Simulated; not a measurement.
**The complex V_F-Lu_Mg in MgF2 (P4_2/mnm) at charge 0**

How does the lattice of MgF2 (P4_2/mnm) respond to V_F-Lu_Mg at charge 0, and which states lie at the filling edge? The model is a cell of 72 host atoms with 1 site emptied and Lu put on another atom's site.

Main program and level: unnamed code; plane-wave PAW DFT, PBEsol; relaxation and single points of a defect supercell.

### Step 1. Starting point

The cell holds 71 atoms: 23 Mg, 47 F and 1 Lu. Cell: a = 9.279 Å, b = 9.279 Å, c = 9.191 Å, α = 90.0°, β = 90.0°, γ = 90.0°. It derives from MgF2 (space group P4_2/mnm). Nearest the centre at fractional (0.326, 0.674, 0.500): Lu25 at 1.00 Å, F28 at 2.24 Å, F32 at 2.24 Å, F27 at 2.24 Å, F34 at 2.24 Å, Mg61 at 2.75 Å, Mg67 at 2.75 Å, F29 at 2.99 Å.

Known beforehand: the electronic dielectric constant, (2.03, 2.03, 2.06), and the static one, (5.73, 5.73, 4.84), from a response run on this crystal (DFPT, PBEsol) at that run's own cell.

The cell's shortest repeat is 9.2 Å.

### Step 2. Geometry, PBEsol

Each atom starts 0.05 Å or so off its site in a random direction: a symmetric start keeps its symmetry, and would miss off-centre moves and Jahn–Teller distortions. Forces are taken at one point at (¼, ¼, ¼).

File q0.relax/input.yaml:

```yaml
crystal:
  lattice:
    - [9.27873723, 0.0, 0.0]
    - [0.0, 9.27873723, 0.0]
    - [0.0, 0.0, 9.19092355]
  atoms:
    - { symbol: Mg, position: [0.25, 0.25, 0.16666667] }
    - { symbol: Mg, position: [0.0, 0.0, 0.0] }
    - { symbol: F, position: [0.34826869, 0.34826869, 0.0] }
    - { symbol: F, position: [0.40173131, 0.09826869, 0.16666667] }
    - { symbol: F, position: [0.15173131, 0.15173131, 0.0] }
    - { symbol: F, position: [0.09826869, 0.40173131, 0.16666667] }
    - { symbol: Mg, position: [0.25, 0.25, 0.5] }
    - { symbol: Mg, position: [0.0, 0.0, 0.33333333] }
    - { symbol: F, position: [0.34826869, 0.34826869, 0.33333333] }
    - { symbol: F, position: [0.40173131, 0.09826869, 0.5] }
    - { symbol: F, position: [0.15173131, 0.15173131, 0.33333333] }
    - { symbol: F, position: [0.09826869, 0.40173131, 0.5] }
    - { symbol: Mg, position: [0.25, 0.25, 0.83333333] }
    - { symbol: Mg, position: [0.0, 0.0, 0.66666667] }
    - { symbol: F, position: [0.34826869, 0.34826869, 0.66666667] }
    - { symbol: F, position: [0.40173131, 0.09826869, 0.83333333] }
    - { symbol: F, position: [0.15173131, 0.15173131, 0.66666667] }
    - { symbol: F, position: [0.09826869, 0.40173131, 0.83333333] }
    - { symbol: Mg, position: [0.25, 0.75, 0.16666667] }
    - { symbol: Mg, position: [0.0, 0.5, 0.0] }
    - { symbol: F, position: [0.34826869, 0.84826869, 0.0] }
    - { symbol: F, position: [0.40173131, 0.59826869, 0.16666667] }
    - { symbol: F, position: [0.15173131, 0.65173131, 0.0] }
    - { symbol: F, position: [0.09826869, 0.90173131, 0.16666667] }
    - { symbol: Lu, position: [0.25, 0.75, 0.5] }
    - { symbol: Mg, position: [0.0, 0.5, 0.33333333] }
    - { symbol: F, position: [0.34826869, 0.84826869, 0.33333333] }
    - { symbol: F, position: [0.15173131, 0.65173131, 0.33333333] }
    - { symbol: F, position: [0.09826869, 0.90173131, 0.5] }
    - { symbol: Mg, position: [0.25, 0.75, 0.83333333] }
    - { symbol: Mg, position: [0.0, 0.5, 0.66666667] }
    - { symbol: F, position: [0.34826869, 0.84826869, 0.66666667] }
    - { symbol: F, position: [0.40173131, 0.59826869, 0.83333333] }
    - { symbol: F, position: [0.15173131, 0.65173131, 0.66666667] }
    - { symbol: F, position: [0.09826869, 0.90173131, 0.83333333] }
    - { symbol: Mg, position: [0.75, 0.25, 0.16666667] }
    - { symbol: Mg, position: [0.5, 0.0, 0.0] }
    - { symbol: F, position: [0.84826869, 0.34826869, 0.0] }
    - { symbol: F, position: [0.90173131, 0.09826869, 0.16666667] }
    - { symbol: F, position: [0.65173131, 0.15173131, 0.0] }
    - { symbol: F, position: [0.59826869, 0.40173131, 0.16666667] }
    - { symbol: Mg, position: [0.75, 0.25, 0.5] }
    - { symbol: Mg, position: [0.5, 0.0, 0.33333333] }
    - { symbol: F, position: [0.84826869, 0.34826869, 0.33333333] }
    - { symbol: F, position: [0.90173131, 0.09826869, 0.5] }
    - { symbol: F, position: [0.65173131, 0.15173131, 0.33333333] }
    - { symbol: F, position: [0.59826869, 0.40173131, 0.5] }
    - { symbol: Mg, position: [0.75, 0.25, 0.83333333] }
    - { symbol: Mg, position: [0.5, 0.0, 0.66666667] }
    - { symbol: F, position: [0.84826869, 0.34826869, 0.66666667] }
    - { symbol: F, position: [0.90173131, 0.09826869, 0.83333333] }
    - { symbol: F, position: [0.65173131, 0.15173131, 0.66666667] }
    - { symbol: F, position: [0.59826869, 0.40173131, 0.83333333] }
    - { symbol: Mg, position: [0.75, 0.75, 0.16666667] }
    - { symbol: Mg, position: [0.5, 0.5, 0.0] }
    - { symbol: F, position: [0.84826869, 0.84826869, 0.0] }
    - { symbol: F, position: [0.90173131, 0.59826869, 0.16666667] }
    - { symbol: F, position: [0.65173131, 0.65173131, 0.0] }
    - { symbol: F, position: [0.59826869, 0.90173131, 0.16666667] }
    - { symbol: Mg, position: [0.75, 0.75, 0.5] }
    - { symbol: Mg, position: [0.5, 0.5, 0.33333333] }
    - { symbol: F, position: [0.84826869, 0.84826869, 0.33333333] }
    - { symbol: F, position: [0.90173131, 0.59826869, 0.5] }
    - { symbol: F, position: [0.65173131, 0.65173131, 0.33333333] }
    - { symbol: F, position: [0.59826869, 0.90173131, 0.5] }
    - { symbol: Mg, position: [0.75, 0.75, 0.83333333] }
    - { symbol: Mg, position: [0.5, 0.5, 0.66666667] }
    - { symbol: F, position: [0.84826869, 0.84826869, 0.66666667] }
    - { symbol: F, position: [0.90173131, 0.59826869, 0.83333333] }
    - { symbol: F, position: [0.65173131, 0.65173131, 0.66666667] }
    - { symbol: F, position: [0.59826869, 0.90173131, 0.83333333] }
  host:
    repeats: [2, 2, 3]
    atoms:
      - { symbol: Mg, position: [0.5, 0.5, 0.5] }
      - { symbol: Mg, position: [0.0, 0.0, 0.0] }
      - { symbol: F, position: [0.69653738, 0.69653738, 0.0] }
      - { symbol: F, position: [0.80346262, 0.19653738, 0.5] }
      - { symbol: F, position: [0.30346262, 0.30346262, 0.0] }
      - { symbol: F, position: [0.19653738, 0.80346262, 0.5] }
basis:
  ecutwfc: 420
  xc_grid: 2
hamiltonian:
  xc: pbesol
  pseudopotentials: { kind: paw, paw: { folder: soft_1 }, xc_functional: pbe }
kpoints:
  mp_grid: { grid: [1, 1, 1], shift: [0.25, 0.25, 0.25] }
scf:
  occupations: { method: fixed }
  max_iter: 80
output:
  forces: true
  charged_corrections:
    epsilon: [2.03, 2.03, 2.06]
    static_epsilon: [5.73, 5.73, 4.84]
    defect_position: [0.325866, 0.674134, 0.5]
relax:
  f_tol: 0.02
  max_steps: 80
  random_displacement: { amplitude: 0.05, seed: 588 }
checkpoint:
  write: "../q0.relax.run"
  compress: false
  write_wavefunctions: true
  write_every: 100000
```

Run with:

```console
> dft run input.yaml --threads 4 --pin off --max-ram 15073MiB --backend cpu --events-out ev --progress --plain --runs-dir out
```

Numbers of over 12 decimals in the logs are rounded to 6 here.

Log:

```text
[... repeated set-up lines and file paths are left out, and long positions are rounded to six places ...]
Engine: dft, aarch64-unknown-linux-gnu
Pseudopotentials: kind: paw
Pseudopotential: Mg, paw, valence charge 10, recommended cutoff 420 eV (normal), soft_1/Mg.paw
Pseudopotential: F, paw, valence charge 7, recommended cutoff 420 eV (normal), soft_1/F.paw
Pseudopotential: Lu, paw, valence charge 25, recommended cutoff 420 eV (normal), soft_1/Lu.paw
Functional definition: PBEsol
  exchange = pbesol_x
  correlation = pbesol_c
Crystal: 71 atoms, lattice volume = 791.292 Å³
Basis set: ecut = 420 eV, 15483 PW (Γ), exchange–correlation on 128×128×128 points (8 copies of the dense FFT grid, shifted against one another)
Bands: 363, of which v1, the nominal top of the filled ones, is band 292 counted from 1 (291 counted from 0)
Symmetry: 1 space group operations
k-points: 1
Non-local potential: Mg, projectors of the file, l = 0: 3, l = 1: 2, l = 2: 1
Non-local potential: F, projectors of the file, l = 0: 2, l = 1: 2, l = 2: 1
Non-local potential: Lu, projectors of the file, l = 0: 3, l = 1: 2, l = 2: 2, l = 3: 3
PAW form: soft (Blöchl's): semilocal exchange-correlation on the pseudo side does not see the compensation charge
PAW frozen core: Mg, regenerated for the run's functional, and the local potential with it (the file was generated under x = pbe(κ = 0.804, μ = 0.219515), c = pbe(β = 0.066725))
PAW frozen core: F, regenerated for the run's functional, and the local potential with it (the file was generated under x = pbe(κ = 0.804, μ = 0.219515), c = pbe(β = 0.066725))
PAW frozen core: Lu, regenerated for the run's functional, and the local potential with it (the file was generated under x = pbe(κ = 0.804, μ = 0.219515), c = pbe(β = 0.066725))
PAW one-centre angular grid: Mg, 110 points (default); XC on 64 Gauss nodes
PAW one-centre angular grid: F, 110 points (default); XC on 64 Gauss nodes
PAW one-centre angular grid: Lu, 590 points (default); XC on 64 Gauss nodes
Initial density: superposition of atomic densities (chi_scale 0.1, normalization cell, long waves kept (reshape's long-wave potential 0.84 eV rms))
Initial wavefunctions: pseudopotential atomic-orbital guess
Functional: x = pbesol(κ = 0.804, μ = 0.123457), c = pbesol(β = 0.046)
SCF iter   1: F=—  HF=-96395.020670 eV  |F-HF|=—  |Δ(HF+E_count)|=         —  Δρ=1.91e-1  dr2=6.01e2  ethr=3.10e-3  ⟨swp⟩=3.0  Hψ=1136  notcnv=0  defer=68
preconditioner: auto → Resta (q_TF=auto, 2.594 Å⁻¹)  ε∞=3.1  [insulator: Δε(μ)=0.026 eV  Ē_g=17.903 eV  n_scr=250 (ndim 8)  ℏωp=26.1 eV  f_vac=0.005  ε∞_Penn≈3.1]
SCF iter   2: F=—  HF=-96414.401594 eV  |F-HF|=—  |Δ(HF+E_count)|=    1.94e1  Δρ=5.59e-1  dr2=2.99e3  ethr=3.10e-3  ⟨swp⟩=5.0  Hψ=828  notcnv=0  defer=68  recentre
SCF iter   3: F=—  HF=-96362.339134 eV  |F-HF|=—  |Δ(HF+E_count)|=    5.21e1  Δρ=1.20e-1  dr2=1.32e2  ethr=3.10e-3  ⟨swp⟩=4.0  Hψ=876  notcnv=0  defer=67
SCF iter   4: F=—  HF=-96343.347595 eV  |F-HF|=—  |Δ(HF+E_count)|=    1.90e1  Δρ=7.93e-2  dr2=4.85e1  ethr=3.10e-3  ⟨swp⟩=3.0  Hψ=670  notcnv=0  defer=68
SCF iter   5: F=—  HF=-96330.042716 eV  |F-HF|=—  |Δ(HF+E_count)|=    1.33e1  Δρ=4.54e-2  dr2=1.66e1  ethr=3.10e-3  ⟨swp⟩=3.0  Hψ=815  notcnv=0  defer=67
SCF iter   6: F=—  HF=-96325.426769 eV  |F-HF|=—  |Δ(HF+E_count)|=    4.62e0  Δρ=2.22e-2  dr2=3.88e0  ethr=2.83e-3  ⟨swp⟩=3.0  Hψ=666  notcnv=0  defer=67
SCF iter   7: F=—  HF=-96324.538321 eV  |F-HF|=—  |Δ(HF+E_count)|=   8.88e-1  Δρ=1.31e-2  dr2=1.34e0  ethr=6.64e-4  ⟨swp⟩=2.0  Hψ=666  notcnv=0  defer=68
SCF iter   8: F=—  HF=-96324.249352 eV  |F-HF|=—  |Δ(HF+E_count)|=   2.89e-1  Δρ=8.60e-3  dr2=5.70e-1  ethr=2.30e-4  ⟨swp⟩=3.0  Hψ=574  notcnv=0  defer=69
SCF iter   9: F=—  HF=-96324.121725 eV  |F-HF|=—  |Δ(HF+E_count)|=   1.28e-1  Δρ=5.37e-3  dr2=2.10e-1  ethr=9.76e-5  ⟨swp⟩=2.0  Hψ=661  notcnv=0  defer=69
SCF iter  10: F=—  HF=-96324.044569 eV  |F-HF|=—  |Δ(HF+E_count)|=   7.72e-2  Δρ=9.38e-4  dr2=7.46e-3  ethr=3.60e-5  ⟨swp⟩=4.0  Hψ=582  notcnv=0  defer=69
SCF iter  11: F=—  HF=-96324.045073 eV  |F-HF|=—  |Δ(HF+E_count)|=   5.04e-4  Δρ=5.41e-4  dr2=2.13e-3  ethr=1.28e-6  ⟨swp⟩=3.0  Hψ=668  notcnv=0  defer=69
SCF iter  12: F=—  HF=-96324.044215 eV  |F-HF|=—  |Δ(HF+E_count)|=   8.58e-4  Δρ=1.69e-4  dr2=1.61e-4  ethr=3.66e-7  ⟨swp⟩=3.0  Hψ=571  notcnv=0  defer=69
SCF iter  13: F=—  HF=-96324.044232 eV  |F-HF|=—  |Δ(HF+E_count)|=   1.72e-5  Δρ=1.15e-4  dr2=6.42e-5  ethr=2.76e-8  ⟨swp⟩=3.0  Hψ=766  notcnv=0  defer=69
SCF iter  14: F=-96324.044232 eV  HF=-96324.044233 eV  |F-HF|=5.34e-7  |Δ(HF+E_count)|=   4.16e-7  Δρ=2.08e-5  dr2=2.85e-6  ethr=1.71e-9  ⟨swp⟩=3.0  Hψ=1425  notcnv=0
SCF 1 converged in 14 iterations: F = -96324.044232 eV  dr2 = 2.85e-6
  greatest PAW one-centre occupation: 1.000 electrons in one spin orbital (limit 2), on the Mg atom at site 6 (counted from 0), in its partial waves of l = 0
relax step   1: F+E_penalty+E_count = -96324.04423209 eV  Δ(F+E_penalty+E_count) = +0.000e0 eV  max|allowed force component| = 2.830e0 eV/Å  Δτ_max = 0.0000 Å  (14 SCF iters, dr2 threshold 1.00e-5 eV, accepted)
[... the SCF cycles and remarks between the steps are left out from here to the last step ...]
relax step   2: F+E_penalty+E_count = -96325.53747376 eV  Δ(F+E_penalty+E_count) = -1.493e0 eV  max|allowed force component| = 1.077e0 eV/Å  Δτ_max = 0.1263 Å  (7 SCF iters, dr2 threshold 1.00e-4 eV, accepted)
relax step   3: F+E_penalty+E_count = -96326.08083400 eV  Δ(F+E_penalty+E_count) = -5.434e-1 eV  max|allowed force component| = 3.457e-1 eV/Å  Δτ_max = 0.1057 Å  (7 SCF iters, dr2 threshold 7.24e-5 eV, accepted)
relax step   4: F+E_penalty+E_count = -96326.13412748 eV  Δ(F+E_penalty+E_count) = -5.329e-2 eV  max|allowed force component| = 2.249e-1 eV/Å  Δτ_max = 0.0640 Å  (7 SCF iters, dr2 threshold 1.23e-5 eV, accepted)
relax step   5: F+E_penalty+E_count = -96326.15245752 eV  Δ(F+E_penalty+E_count) = -1.833e-2 eV  max|allowed force component| = 2.001e-2 eV/Å  Δτ_max = 0.0159 Å  (6 SCF iters, dr2 threshold 5.21e-6 eV, accepted)
SCF iter   1: F=—  HF=-96326.152670 eV  |F-HF|=—  |Δ(HF+E_count)|=         —  Δρ=1.07e-3  dr2=6.48e-3  ethr=3.32e-6  ⟨swp⟩=5.0  Hψ=776  notcnv=0  defer=69
SCF iter   2: F=—  HF=-96326.150709 eV  |F-HF|=—  |Δ(HF+E_count)|=   1.96e-3  Δρ=2.82e-4  dr2=3.50e-4  ethr=1.11e-6  ⟨swp⟩=2.0  Hψ=661  notcnv=0  defer=69
SCF iter   3: F=—  HF=-96326.150712 eV  |F-HF|=—  |Δ(HF+E_count)|=   2.92e-6  Δρ=1.59e-4  dr2=6.55e-5  ethr=5.99e-8  ⟨swp⟩=2.0  Hψ=570  notcnv=0  defer=69
SCF iter   4: F=—  HF=-96326.152695 eV  |F-HF|=—  |Δ(HF+E_count)|=   1.98e-3  Δρ=8.12e-5  dr2=2.53e-5  ethr=1.12e-8  ⟨swp⟩=2.0  Hψ=570  notcnv=0  defer=69
SCF iter   5: F=—  HF=-96326.152691 eV  |F-HF|=—  |Δ(HF+E_count)|=   3.56e-6  Δρ=1.26e-5  dr2=6.57e-7  ethr=4.34e-9  ⟨swp⟩=3.0  Hψ=571  notcnv=0  defer=69
SCF iter   6: F=—  HF=-96326.152691 eV  |F-HF|=—  |Δ(HF+E_count)|=   7.86e-8  Δρ=4.39e-6  dr2=1.21e-7  ethr=1.71e-11  ⟨swp⟩=5.0  Hψ=1418  notcnv=0
SCF iter   7: F=-96326.152691 eV  HF=-96326.152691 eV  |F-HF|=9.23e-9  |Δ(HF+E_count)|=   5.59e-8  Δρ=1.82e-6  dr2=2.23e-8  ethr=1.71e-11  ⟨swp⟩=5.0  Hψ=1128  notcnv=0
SCF 6 converged in 7 iterations: F = -96326.152691 eV  dr2 = 2.23e-8
relax step   6: F+E_penalty+E_count = -96326.15269093 eV  Δ(F+E_penalty+E_count) = -2.334e-4 eV  max|allowed force component| = 3.869e-3 eV/Å  Δτ_max = 0.0064 Å  (7 SCF iters, accepted)
NSCF: frozen V_eff on 1 k-points
the band table was solved once a step of the walk had ended and its energy, with any forces and stress, was formed, with the checks that follow a solve (1504 applications of the Hamiltonian). They found nothing against the state; [...]
SCF converged after 7 iterations
Free energy (F): -96326.152691 eV
Harris-Foulkes:  -96326.152691 eV  (|F-HF|=9.23e-9)
Internal energy: -96326.152691 eV  (E = F + TS)
E sigma→0 (E₀):  -96326.152691 eV
Fermi energy:    7.770327 eV
--- Per-component energies (eV) ---
  E_band       = -9537.337999
  E_kinetic    = 11399.181449
  E_local      = -71687.428159  (includes V_loc(G=0)·N_el)
  E_nonlocal   = 9293.744977
  E_hartree    = 25630.613181
  E_xc         = -4411.764684
  E_vxc        = -5684.167675  (∫ρ·V_xc dr)
  E_paw        = -23286.837227  (= ΣΔE_a)
  E_vpaw       = -4119.924659  (= ΣTr[D̂ρ^β])
  E_aug_tail   = 0.029545  (compensation charges beyond the density's cutoff)
  E_ewald      = -43268.232296
  E_core_change = 4.540523  (= ΣΔE_core)
  E_smearing   = -0.000000  (= −TS)
  E_closure    = -0.000000  (closes the sum)
  Σ components = -96326.152691   (vs F -96326.152691, Δ=0.00e0)
--- Forces (eV/Å), atoms counted from 1 ---
  atom   1  Mg    -0.00079921     0.00058080     0.00094006
  atom   2  Mg     0.00035578    -0.00001995     0.00029121
  [... 16 atoms left out ...]
  atom  19  Mg    -0.00055771    -0.00063211     0.00349273
  [... 5 atoms left out ...]
  atom  25  Lu    -0.00280110     0.00167939    -0.00377786
  [... 1 atom left out ...]
  atom  27  F      0.00008931     0.00120241    -0.00185098
  atom  28  F     -0.00171113     0.00246257     0.00025420
  atom  29  F     -0.00241957     0.00317715     0.00004113
  [... 2 atoms left out ...]
  atom  32  F     -0.00070392     0.00203936     0.00230257
  atom  33  F      0.00144701    -0.00136375     0.00110354
  atom  34  F     -0.00144897     0.00212241     0.00197754
  [... 26 atoms left out ...]
  atom  61  Mg    -0.00005543     0.00019082     0.00101070
  [... 5 atoms left out ...]
  atom  67  Mg    -0.00047824     0.00147685    -0.00145788
  [... 4 atoms left out ...]
  max |Σ_I F_I| component: 5.14e-4 eV/Å
--- Band table (eV) ---
  k-point 0: bands = ["-68.1276", "-68.1254", "-68.0601", "-68.0591", [... 355 left out ...] "17.9332", "17.9713", "17.9977", "18.0179"]
--- Relaxed structure (6 steps of the walk, 6 accepted, 0 SCFs on fresh bases) ---
  F+E_penalty+E_count = -96326.15269093 eV   max|allowed force component| = 3.869e-3 eV/Å
  atoms:
    - { symbol: Mg, position: [0.249447, 0.249017, 0.165767] }
    - { symbol: Mg, position: [-0.002368, 0.001740, -0.000324] }
    [... 16 atoms left out ...]
    - { symbol: Mg, position: [0.248432, 0.751015, 0.158035] }
    [... 5 atoms left out ...]
    - { symbol: Lu, position: [0.270977, 0.728320, 0.499713] }
    [... 1 atom left out ...]
    - { symbol: F, position: [0.348542, 0.853593, 0.321375] }
    - { symbol: F, position: [0.145907, 0.650705, 0.321293] }
    - { symbol: F, position: [0.096301, 0.903045, 0.499685] }
    [... 2 atoms left out ...]
    - { symbol: F, position: [0.348622, 0.853512, 0.678003] }
    - { symbol: F, position: [0.399042, 0.600332, 0.836888] }
    - { symbol: F, position: [0.145835, 0.650734, 0.678093] }
    [... 26 atoms left out ...]
    - { symbol: Mg, position: [0.496555, 0.502831, 0.339645] }
    [... 5 atoms left out ...]
    - { symbol: Mg, position: [0.496595, 0.502810, 0.659745] }
    [... 4 atoms left out ...]
```

It took 98 s on 4 threads of Arm Neoverse V2, shared host; peak memory 1.8 GiB; 6.2 min of CPU time.

Relaxation path:

| step | energy less that of the first step (eV) | largest force component (eV/Å) |
| --- | --- | --- |
| 1 | 0.0000 | 2.8296 |
| 2 | -1.4932 | 1.0766 |
| 3 | -2.0366 | 0.3457 |
| 4 | -2.0899 | 0.2249 |
| 5 | -2.1082 | 0.0200 |
| 6 | -2.1085 | 0.0039 |

The atoms that moved most (Å, from the sites as typed, ahead of the random displacement, the mean shift of all atoms taken out):

| atom | dx | dy | dz | length |
| --- | --- | --- | --- | --- |
| Lu25 | 0.199 | -0.199 | 0.000 | 0.281 |
| F34 | -0.051 | -0.008 | 0.108 | 0.119 |
| F28 | -0.050 | -0.008 | -0.108 | 0.119 |
| F27 | 0.006 | 0.051 | -0.107 | 0.119 |
| F32 | 0.007 | 0.050 | 0.107 | 0.119 |
| Mg19 | -0.011 | 0.011 | -0.076 | 0.078 |
| Mg30 | -0.011 | 0.011 | 0.076 | 0.078 |
| Mg61 | -0.028 | 0.028 | 0.061 | 0.073 |

The largest force component ends at 0.0039 eV/Å, within the tolerance of 0.02 eV/Å. The energy fell by 2.11 eV, counted from the randomly displaced start.

Neighbours of the ideal centre at the end:

| atom | distance (Å) |
| --- | --- |
| Lu25 | 0.716 |
| F32 | 2.343 |
| F27 | 2.348 |
| F34 | 2.349 |
| F28 | 2.352 |
| Mg67 | 2.682 |
| Mg61 | 2.685 |
| F29 | 3.008 |

(Continued in part 2 of 2.)

[Logs are printed without paths, hosts, clocks, repeated set-up lines and the standing remarks that a program may print on its own settings, such as how far it seeks lower states.]

[Hosts, paths, dates, database ids (printed as entryN), source tags and the programs' standing remarks are cut or masked in the printed files.]

[A defect's name tells the site on which it was built; relaxed atoms can leave that site.]

[For some hosts the program warned that the k-mesh of the response run may be too coarse for force constants and the static dielectric constant; such warnings are not shown here.]
